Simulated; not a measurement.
Wanted: a high index with no absorption in the visible (onset over 3.2 eV), as computed with an electronic-structure code, PBE, independent particles, without spin-orbit coupling.

Task: Which candidate fits best?
A. NaF (Fm-3m)
B. MgO (Fm-3m)
C. NaTcO4 (I4_1/a)
D. Bi2Te2PbS2 (R-3m)
E. Bi2Te2Pb2S3 (P-3m1)

Result: B. MgO: onset 4.71 eV, n(1550 nm) = 1.81, ε∞ 3.26; NaTcO4: onset 3.16 eV, n(1550 nm) = 2.28, ε∞ 5.11/5.05; Bi2Te2Pb2S3: onset 0.92 eV, n(1550 nm) = 4.91, ε∞ 20.90/19.44; NaF: onset 6.29 eV, n(1550 nm) = 1.38, ε∞ 1.91; Bi2Te2PbS2: onset 0.87 eV, n(1550 nm) = 5.11, ε∞ 22.43/20.43. Onset means α over 10⁴ cm⁻¹ along the first axis, or the direct gap if that lies higher, at a semilocal gap, which is as a rule too small; an indirect gap lets a real crystal absorb weakly lower down.

Wall times in the study that this comes from, which may hold more runs than are used here (PBE), on shared hosts:

| run | formula | atoms | k-mesh | cutoff | dense mesh | hardware | wall time |
| --- | --- | --- | --- | --- | --- | --- | --- |
| SCF and bands | NaTcO4 | 12 | 6×6×6 | 500 eV | – | 4 threads of AMD EPYC 7R13 (Zen 3) | 16 s |
| SCF and optical response | NaTcO4 | 12 | 6×6×6 | 500 eV | 6×6×6 | 4 threads of AMD EPYC 7R13 (Zen 3) | 87 s |
| SCF and bands | Bi2Te2Pb2S3 | 9 | 6×6×2 | 420 eV | – | 4 threads of Intel Xeon 6975P-C (Granite Rapids) | 6.1 s |
| SCF and optical response | Bi2Te2Pb2S3 | 9 | 6×6×2 | 420 eV | 6×6×2 | 4 threads of Intel Xeon 6975P-C (Granite Rapids) | 87 s |
| SCF and bands | MgO | 2 | 9×9×9 | 420 eV | – | 4 threads of Intel Xeon Platinum 8488C (Sapphire Rapids) | 2.1 s |
| SCF and optical response | MgO | 2 | 9×9×9 | 420 eV | 10×10×10 | 4 threads of Intel Xeon Platinum 8488C (Sapphire Rapids) | 2.6 s |
| SCF and bands | NaF | 2 | 8×8×8 | 420 eV | – | 4 threads of Intel Xeon Platinum 8488C (Sapphire Rapids) | 1.6 s |
| SCF and optical response | NaF | 2 | 8×8×8 | 420 eV | 14×14×14 | 4 threads of Intel Xeon Platinum 8488C (Sapphire Rapids) | 3.1 s |
| SCF and bands | Bi2Te2PbS2 | 7 | 6×6×6 | 420 eV | – | 4 threads of Arm Neoverse V2 | 9.8 s |
| SCF and optical response | Bi2Te2PbS2 | 7 | 6×6×6 | 420 eV | 6×6×6 | 4 threads of Arm Neoverse V2 | 3 min |
